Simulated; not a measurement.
## Angle-resolved view of trilayer Nb2CS2

How far below the vacuum do the levels of trilayer Nb2CS2 lie, and where along the normal do they sit?

Calculated with an electronic-structure code; DFT, PBEsol, plane-wave PAW, default files, scalar-relativistic.

### Step 1. The starting structure

Symmetry: P-3m1, No. 164, trigonal system. The conventional cell has a = 3.269 Å, b = 3.269 Å, c = 8.547 Å, α = 90.00°, β = 90.00°, γ = 120.00°. Nearest to Nb lie 3 C at 2.24 Å and 3 S at 2.50 Å. Nearest to S lie 3 Nb at 2.50 Å. Nearest to C lie 6 Nb at 2.24 Å. Farther neighbours and most contacts between anions are not listed.

### Step 2. The crystal that the slab is cut from

The crystal itself, as given and without relaxation, is the reference for what the surface changes.

input.yaml

```yaml
crystal:
  lattice:
    - [3.269, 0.0, 0.0]
    - [-1.6345, 2.831037045, 0.0]
    - [0.0, 0.0, 8.547]
  atoms:
    - { symbol: Nb, position: [0.6666666667, 0.3333333333, 0.859] }
    - { symbol: Nb, position: [0.3333333333, 0.6666666667, 0.141] }
    - { symbol: S, position: [0.6666666667, 0.3333333333, 0.333] }
    - { symbol: S, position: [0.3333333333, 0.6666666667, 0.667] }
    - { symbol: C, position: [0.0, 0.0, 0.0] }
kpoints:
  mp_grid: { grid: [12, 12, 4] }
scf:
  occupations: { method: fermi_dirac, width: 0.02 }
  n_extra_bands: 4
hamiltonian:
  xc: pbesol
  pseudopotentials: { kind: paw }
output:
  forces: true
  stress: true
```

Run with:

```sh
dft run input.yaml --threads 4 --pin off --max-ram 14336MiB --backend cpu --events-out ev --progress --plain --runs-dir out
```

Numbers of over 12 decimals in the logs are rounded to 6 here.

What it wrote:

```text
scf.n_extra_bands = 4 over 21 filled bands (N_el = 42.0): the run solves 25 bands
Engine: dft, aarch64-unknown-linux-gnu
Pseudopotentials: kind: paw
Pseudopotential: Nb, paw, valence charge 13, recommended cutoff 420 eV (normal), Nb.paw
Pseudopotential: S, paw, valence charge 6, recommended cutoff 420 eV (normal), S.paw
Pseudopotential: C, paw, valence charge 4, recommended cutoff 420 eV (normal), C.paw
Functional definition: PBEsol
  exchange = pbesol_x
  correlation = pbesol_c
Crystal: 5 atoms, lattice volume = 79.100 Å³
Basis set: ecut = 420 eV, 1565 PW (Γ), exchange–correlation on 48×48×120 points (8 copies of the dense FFT grid, shifted against one another)
Bands: 25, of which v1, the nominal top of the filled ones, is band 21 counted from 1 (20 counted from 0)
Symmetry: 12 space group operations
Space group: P-3m1 (ITA 164), of the structure as read, at distance tolerance 4.3e-5 Å
k-points: 69 of 576
Non-local potential: Nb, projectors of the file, l = 0: 3, l = 1: 2, l = 2: 2, l = 3: 1
Non-local potential: S, projectors of the file, l = 0: 2, l = 1: 2, l = 2: 2
Non-local potential: C, projectors of the file, l = 0: 2, l = 1: 2, l = 2: 1
PAW form: soft (Blöchl's): semilocal exchange-correlation on the pseudo side does not see the compensation charge
PAW frozen core: Nb, regenerated for the run's functional, and the local potential with it (the file was generated under x = pbe(κ = 0.804, μ = 0.219515), c = pbe(β = 0.066725))
PAW frozen core: S, regenerated for the run's functional, and the local potential with it (the file was generated under x = pbe(κ = 0.804, μ = 0.219515), c = pbe(β = 0.066725))
PAW frozen core: C, regenerated for the run's functional, and the local potential with it (the file was generated under x = pbe(κ = 0.804, μ = 0.219515), c = pbe(β = 0.066725))
PAW one-centre angular grid: Nb, 590 points (default); XC on 64 Gauss nodes
PAW one-centre angular grid: S, 110 points (default); XC on 64 Gauss nodes
PAW one-centre angular grid: C, 110 points (default); XC on 64 Gauss nodes
Initial density: superposition of atomic densities (neutral atoms: chi_scale 0, normalization atom), corrected by the library's trained network
Initial wavefunctions: pseudopotential atomic-orbital guess
Functional: x = pbesol(κ = 0.804, μ = 0.123457), c = pbesol(β = 0.046)
SCF iter   1: F=—  HF=-11012.245587 eV  |F-HF|=—  |Δ(HF+E_count)|=         —  Δρ=6.18e-3  dr2=4.30e-2  ethr=1.77e-3  ⟨swp⟩=6.2  Hψ=8322  notcnv=0
preconditioner: auto → LDOS  [metal: Δε(μ)=0.016 eV  Ē_g=7.115 eV  σ=0.020 eV  W_gap=0.20  n_scr=24 (ndim 8)  ℏωp=21.3 eV  f_vac=0.011  D(μ)=2.03/eV (n_scr^D=4)  β→1.0]
SCF iter   2: F=—  HF=-11012.239898 eV  |F-HF|=—  |Δ(HF+E_count)|=   5.69e-3  Δρ=2.66e-3  dr2=6.28e-3  ethr=1.02e-4  ⟨swp⟩=2.0  Hψ=3312  notcnv=0  defer=2
SCF iter   3: F=—  HF=-11012.238563 eV  |F-HF|=—  |Δ(HF+E_count)|=   1.33e-3  Δρ=3.98e-4  dr2=1.65e-4  ethr=1.50e-5  ⟨swp⟩=2.0  Hψ=2816  notcnv=0  defer=2
SCF iter   4: F=—  HF=-11012.238539 eV  |F-HF|=—  |Δ(HF+E_count)|=   2.42e-5  Δρ=6.67e-5  dr2=3.48e-6  ethr=3.93e-7  ⟨swp⟩=2.0  Hψ=2566  notcnv=0  defer=2
SCF iter   5: F=—  HF=-11012.238557 eV  |F-HF|=—  |Δ(HF+E_count)|=   1.86e-5  Δρ=1.18e-5  dr2=1.20e-7  ethr=8.28e-9  ⟨swp⟩=2.5  Hψ=3163  notcnv=0  defer=2
SCF iter   6: F=-11012.238557 eV  HF=-11012.238557 eV  |F-HF|=2.67e-9  |Δ(HF+E_count)|=   1.95e-8  Δρ=4.35e-6  dr2=1.45e-8  ethr=2.38e-10  ⟨swp⟩=4.9  Hψ=6338  notcnv=0
SCF 1 converged in 6 iterations: F = -11012.238557 eV  dr2 = 1.45e-8
  greatest PAW one-centre occupation: 0.998 electrons in one spin orbital (limit 2), on the Nb atom at site 1 (counted from 0), in its partial waves of l = 0
SCF converged after 6 iterations
Free energy (F): -11012.238557 eV
Harris-Foulkes:  -11012.238557 eV  (|F-HF|=2.67e-9)
Internal energy: -11012.235829 eV  (E = F + TS)
E sigma→0 (E₀):  -11012.237193 eV
Entropy (-TS):   -0.002728 eV (-0.546 meV/atom)
Fermi energy:    12.383505 eV
--- Per-component energies (eV) ---
  E_band       = -222.100034
  E_kinetic    = 1089.047867
  E_local      = -3214.222520  (includes V_loc(G=0)·N_el)
  E_nonlocal   = 322.626484
  E_hartree    = 1236.234244
  E_xc         = -590.088333
  E_vxc        = -660.645337  (∫ρ·V_xc dr)
  E_paw        = -7297.030599  (= ΣΔE_a)
  E_vpaw       = -231.372645  (= ΣTr[D̂ρ^β])
  E_aug_tail   = 0.000026  (compensation charges beyond the density's cutoff)
  E_ewald      = -2559.325415
  E_core_change = 0.522417  (= ΣΔE_core)
  E_smearing   = -0.002728  (= −TS)
  E_closure    = 0.000000  (closes the sum)
  Σ components = -11012.238557   (vs F -11012.238557, Δ=0.00e0)
--- Forces (eV/Å), atoms counted from 1 ---
  atom   1  Nb    -0.00000000     0.00000000     0.28813166
  atom   2  Nb     0.00000000     0.00000000    -0.28813166
  atom   3  S     -0.00000000     0.00000000    -0.34615037
  atom   4  S     -0.00000000     0.00000000     0.34615037
  atom   5  C      0.00000000     0.00000000     0.00000000
  max |Σ_I F_I| component: 1.11e-16 eV/Å
--- Stress (GPa, compression-positive) ---
       -4.252566      -0.000000      -0.000000
        0.000000      -4.252566       0.000000
        0.000000      -0.000000      -4.516274
  P = ⅓ Tr σ = -4.3405 GPa (-43.405 kbar)
```

It took 1.4 s on 4 threads of Arm Neoverse V2, shared host; peak memory 0.43 GiB; 5.1 s of CPU time.

This step gave:

```yaml
free_energy: -11012.2386 eV
energy_at_zero_smearing: -11012.2372 eV
smearing_term_ts: 0.002728 eV
fermi_energy: 12.38 eV
symmetry_operations: 12
pressure: -4.340 GPa
```

At this lattice the functional leaves a pressure of -4.3 GPa, which narrows the bands against the functional's own equilibrium.

The run ends at a pressure of -4.34 GPa, with forces up to 0.35 eV/Å.

### Step 3. Relaxation

System of this step: Nb2CS2. The cell holds 15 atoms: 6 S, 6 Nb and 3 C. Its edges and angles: a = 3.269 Å, b = 3.269 Å, c = 37.786 Å, α = 90.0°, β = 90.0°, γ = 120.0°. It derives from Nb2CS2. How the cell was made: sheets cut from a layered crystal; 3 sheets. Regions: L1, 1 atom (1 S); L2, 1 atom (1 Nb); L3, 1 atom (1 C); mid, 3 atoms (2 Nb and 1 C); rest, 9 atoms (3 Nb, 5 S and 1 C). Vacuum lies along c.

Levels and vacuum steps follow bond lengths, so the atoms are relaxed first. A dispersion term is on, which sets the spacing of the sheets.

input.yaml

```yaml
crystal:
  lattice:
    - [3.269, 0.0, 0.0]
    - [-1.6345, 2.831037045, 0.0]
    - [0.0, 0.0, 37.786302]
  atoms:
    - { symbol: S, position: [0.666666667, 0.333333333, 0.801515375] }
    - { symbol: Nb, position: [0.333333333, 0.666666667, 0.758086303] }
    - { symbol: C, position: [0.0, 0.0, 0.726193079] }
    - { symbol: Nb, position: [0.666666667, 0.333333333, 0.694299855] }
    - { symbol: S, position: [0.333333333, 0.666666667, 0.650870784] }
    - { symbol: S, position: [0.666666667, 0.333333333, 0.575322295] }
    - { symbol: Nb, position: [0.333333333, 0.666666667, 0.531893224] }
    - { symbol: C, position: [0.0, 0.0, 0.5] }
    - { symbol: Nb, position: [0.666666667, 0.333333333, 0.468106776] }
    - { symbol: S, position: [0.333333333, 0.666666667, 0.424677705] }
    - { symbol: S, position: [0.666666667, 0.333333333, 0.349129216] }
    - { symbol: Nb, position: [0.333333333, 0.666666667, 0.305700145] }
    - { symbol: C, position: [0.0, 0.0, 0.273806921] }
    - { symbol: Nb, position: [0.666666667, 0.333333333, 0.241913697] }
    - { symbol: S, position: [0.333333333, 0.666666667, 0.198484625] }
kpoints:
  mp_grid: { grid: [6, 6, 1] }
scf:
  occupations: { method: fermi_dirac, width: 0.02 }
  n_extra_bands: 13
hamiltonian:
  xc: pbesol
  pseudopotentials: { kind: paw }
  dispersion: d3bj
output:
  forces: true
  write_potential: true
  volumetric_format: []
relax:
  f_tol: 0.03
  max_steps: 45
```

What it wrote:

```text
[...]
Crystal: 15 atoms, lattice volume = 349.699 Å³
Basis set: ecut = 420 eV, 6955 PW (Γ), exchange–correlation on 48×48×512 points (8 copies of the dense FFT grid, shifted against one another)
Bands: 76, of which v1, the nominal top of the filled ones, is band 63 counted from 1 (62 counted from 0)
Symmetry: 12 space group operations
[...]
k-points: 7 of 36
[...]
SCF iter   1: F=—  HF=-33042.284284 eV  |F-HF|=—  |Δ(HF+E_count)|=         —  Δρ=5.61e-3  dr2=2.02e-1  ethr=1.77e-3  ⟨swp⟩=9.0  Hψ=2682  notcnv=0  defer=1
[...]
SCF iter   6: F=-33042.255823 eV  HF=-33042.255829 eV  |F-HF|=5.96e-6  |Δ(HF+E_count)|=   1.82e-6  Δρ=1.94e-5  dr2=6.55e-6  ethr=1.79e-8  ⟨swp⟩=12.9  Hψ=5035  notcnv=0
SCF 1 converged in 6 iterations: F = -33042.255823 eV  dr2 = 6.55e-6
[...]
relax step   1: F+E_penalty+E_count = -33042.25582316 eV  Δ(F+E_penalty+E_count) = +0.000e0 eV  max|allowed force component| = 5.854e-1 eV/Å  Δτ_max = 0.0000 Å  (6 SCF iters, dr2 threshold 2.25e-5 eV, accepted)
[...]
iter 1 solved again at ethr=7.19e-4 eV; its pass at ethr=3.10e-3 eV (dr2=9.05e-1 eV) is discarded
[...]
SCF iter   7: F=-33042.221634 eV  HF=-33042.221643 eV  |F-HF|=8.43e-6  |Δ(HF+E_count)|=   4.37e-6  Δρ=4.01e-5  dr2=1.11e-5  ethr=1.70e-8  ⟨swp⟩=12.1  Hψ=5406  notcnv=0
SCF 2 converged in 7 iterations: F = -33042.221634 eV  dr2 = 1.11e-5
relax step   2: F+E_penalty+E_count = -33042.22163429 eV  Δ(F+E_penalty+E_count) = +3.419e-2 eV  max|allowed force component| = 9.620e-1 eV/Å  Δτ_max = 0.1910 Å  (7 SCF iters, dr2 threshold 2.14e-5 eV, rejected (line search))
SCF iter   1: F=—  HF=-33042.415613 eV  |F-HF|=—  |Δ(HF+E_count)|=         —  Δρ=7.01e-3  dr2=3.62e-1  ethr=2.05e-3  ⟨swp⟩=4.0  Hψ=1101  notcnv=0  defer=34
[...]
SCF iter   9: F=-33042.363008 eV  HF=-33042.363008 eV  |F-HF|=1.88e-9  |Δ(HF+E_count)|=   8.87e-8  Δρ=2.20e-6  dr2=3.80e-8  ethr=7.94e-11  ⟨swp⟩=10.9  Hψ=4113  notcnv=0
SCF 3 converged in 9 iterations: F = -33042.363008 eV  dr2 = 3.80e-8
relax step   3: F+E_penalty+E_count = -33042.36300789 eV  Δ(F+E_penalty+E_count) = -1.072e-1 eV  max|allowed force component| = 8.321e-2 eV/Å  Δτ_max = 0.0927 Å  (9 SCF iters, accepted)
[...]
relax step   4: F+E_penalty+E_count = -33042.39711527 eV  Δ(F+E_penalty+E_count) = -3.411e-2 eV  max|allowed force component| = 8.351e-2 eV/Å  Δτ_max = 0.0967 Å  (9 SCF iters, accepted)
[...]
relax step   5: F+E_penalty+E_count = -33042.43162943 eV  Δ(F+E_penalty+E_count) = -3.451e-2 eV  max|allowed force component| = 4.287e-2 eV/Å  Δτ_max = 0.1460 Å  (9 SCF iters, accepted)
[...]
relax step   6: F+E_penalty+E_count = -33042.43709058 eV  Δ(F+E_penalty+E_count) = -5.461e-3 eV  max|allowed force component| = 4.343e-2 eV/Å  Δτ_max = 0.1015 Å  (9 SCF iters, accepted)
SCF iter   1: F=—  HF=-33042.440313 eV  |F-HF|=—  |Δ(HF+E_count)|=         —  Δρ=1.67e-3  dr2=1.15e-2  ethr=1.23e-4  ⟨swp⟩=3.9  Hψ=1095  notcnv=0  defer=31
[...]
SCF iter   7: F=-33042.437553 eV  HF=-33042.437553 eV  |F-HF|=5.79e-8  |Δ(HF+E_count)|=   1.11e-6  Δρ=3.79e-6  dr2=8.28e-8  ethr=7.94e-11  ⟨swp⟩=12.0  Hψ=4475  notcnv=0
SCF 7 converged in 7 iterations: F = -33042.437553 eV  dr2 = 8.28e-8
relax step   7: F+E_penalty+E_count = -33042.43755261 eV  Δ(F+E_penalty+E_count) = -4.620e-4 eV  max|allowed force component| = 2.849e-2 eV/Å  Δτ_max = 0.0193 Å  (7 SCF iters, accepted)
NSCF: frozen V_eff on 7 k-points
the band table was solved once a step of the walk had ended and its energy, with any forces and stress, was formed, with the checks that follow a solve (2808 applications of the Hamiltonian). They found nothing against the state; the energy, forces and stress were not computed again (output.eigenvalues in the input reference)
WARN: The input density's exchange-correlation potential varies sharply where the density is thin. Do not read a vacuum level from v_tot or v_xc, or from such a field of the output density. On a cell that repeats whose density bears no net charge and no dipole along the vacuum's axis use v_es (v_loc + v_h of the components); under efield.dipole_correction with no amplitude use v_es + v_field, which holds any external [...]
SCF converged after 7 iterations
Free energy (F): -33042.437553 eV
[...]
Internal energy: -33042.426330 eV  (E = F + TS)
E sigma→0 (E₀):  -33042.431941 eV
Entropy (-TS):   -0.011223 eV (-0.748 meV/atom)
Fermi energy:    6.335682 eV
[...]
--- Forces (eV/Å), atoms counted from 1 ---
  atom   1  S      0.00000000    -0.00000000    -0.00789200
  atom   2  Nb    -0.00000000     0.00000000    -0.00074917
  atom   3  C      0.00000000     0.00000000     0.02382150
  atom   4  Nb     0.00000000    -0.00000000     0.00758119
  atom   5  S     -0.00000000     0.00000000    -0.02503679
  atom   6  S      0.00000000    -0.00000000     0.02849223
  atom   7  Nb    -0.00000000     0.00000000    -0.02318724
  atom   8  C      0.00000000     0.00000000     0.00000000
  atom   9  Nb    -0.00000000    -0.00000000     0.02318724
  atom  10  S      0.00000000     0.00000000    -0.02849223
  atom  11  S      0.00000000    -0.00000000     0.02503679
  atom  12  Nb     0.00000000     0.00000000    -0.00758119
  atom  13  C     -0.00000000    -0.00000000    -0.02382150
  atom  14  Nb     0.00000000    -0.00000000     0.00074917
  atom  15  S      0.00000000     0.00000000     0.00789200
  max |Σ_I F_I| component: 2.78e-17 eV/Å
--- Band table (eV; the first three rows and the last of 7) ---
  k-point 0: bands = [... 59 lower, 5.6983, 6.3573, 6.3573, 6.3591, 6.4895, 6.4895, 6.5415, 6.5415, ... 9 higher]
  k-point 1: bands = [... 59 lower, 5.3444, 5.4726, 5.5948, 5.7122, 6.8661, 6.9580, 7.0144, 7.2179, ... 9 higher]
  k-point 2: bands = [... 59 lower, 4.9285, 4.9300, 5.0881, 5.1604, 7.7004, 7.7340, 7.7440, 7.9352, ... 9 higher]
  k-point 6: bands = [... 59 lower, 3.7718, 7.0639, 7.2809, 7.3567, 7.3567, 7.3774, 7.3774, 7.3850, ... 9 higher]
--- Relaxed structure (7 steps of the walk, 6 accepted, 0 SCFs on fresh bases) ---
  F+E_penalty+E_count = -33042.43755261 eV   max|allowed force component| = 2.849e-2 eV/Å
  atoms:
    - { symbol: S, position: [0.666667, 0.333333, 0.790419] }
    - { symbol: Nb, position: [0.333333, 0.666667, 0.747517] }
    - { symbol: C, position: [-1.414640641622741e-17, 0, 0.716647] }
    - { symbol: Nb, position: [0.666667, 0.333333, 0.685687] }
    - { symbol: S, position: [0.333333, 0.666667, 0.643014] }
    - { symbol: S, position: [0.666667, 0.333333, 0.573506] }
    - { symbol: Nb, position: [0.333333, 0.666667, 0.530981] }
    - { symbol: C, position: [0, 0, 0.5] }
    - { symbol: Nb, position: [0.666667, 0.333333, 0.469019] }
    - { symbol: S, position: [0.333333, 0.666667, 0.426494] }
    - { symbol: S, position: [0.666667, 0.333333, 0.356986] }
    - { symbol: Nb, position: [0.333333, 0.666667, 0.314313] }
    - { symbol: C, position: [1.4146406416227413e-17, 0, 0.283353] }
    - { symbol: Nb, position: [0.666667, 0.333333, 0.252483] }
    - { symbol: S, position: [0.333333, 0.666667, 0.209581] }
```

Run time: 18 s. Hardware: 4 threads; peak memory 0.97 GiB; 70 s of CPU time.

The steps of the relaxation:

```
step  energy less that of the first step (eV)  largest force component (eV/Å)
   1                                   0.0000                          0.5854
   2                                   0.0342                          0.9620
   3                                  -0.1072                          0.0832
   4                                  -0.1413                          0.0835
   5                                  -0.1758                          0.0429
   6                                  -0.1813                          0.0434
   7                                  -0.1817                          0.0285
```

Relaxation step 2 was tried and not accepted.

The run keeps the 12 symmetry operations that it works with, so distortions that break them were not tested.

The atoms that moved most (Å):

```
atom     dx     dy      dz  length
 S15  0.000  0.000   0.419   0.419
  S1  0.000  0.000  -0.419   0.419
 Nb2  0.000  0.000  -0.399   0.399
Nb14  0.000  0.000   0.399   0.399
  C3  0.000  0.000  -0.361   0.361
 C13  0.000  0.000   0.361   0.361
Nb12  0.000  0.000   0.325   0.325
 Nb4  0.000  0.000  -0.325   0.325
```

This step gave:

```yaml
free_energy: -33042.4376 eV
energy_at_zero_smearing: -33042.4319 eV
smearing_term_ts: 0.01122 eV
fermi_energy: 6.336 eV
work_function_upper_face: 5.867 eV
work_function_lower_face: 5.867 eV
```

The relaxation ends 12 meV an atom lower, with a largest force component of 0.028 eV/Å.

(Continued in part 2 of 4.)

[Logs are printed without paths, hosts, clocks, repeated set-up lines and the standing remarks that a program may print on its own settings, such as how far it seeks lower states.]

[Hosts, paths, dates, database ids (printed as entryN), source tags and the programs' standing remarks are cut or masked in the printed files.]

[Maps of the electrostatic potential energy from the program leave out the sawtooth potential of an applied field or a dipole correction, so their vacuum need not be flat; work functions include it.]
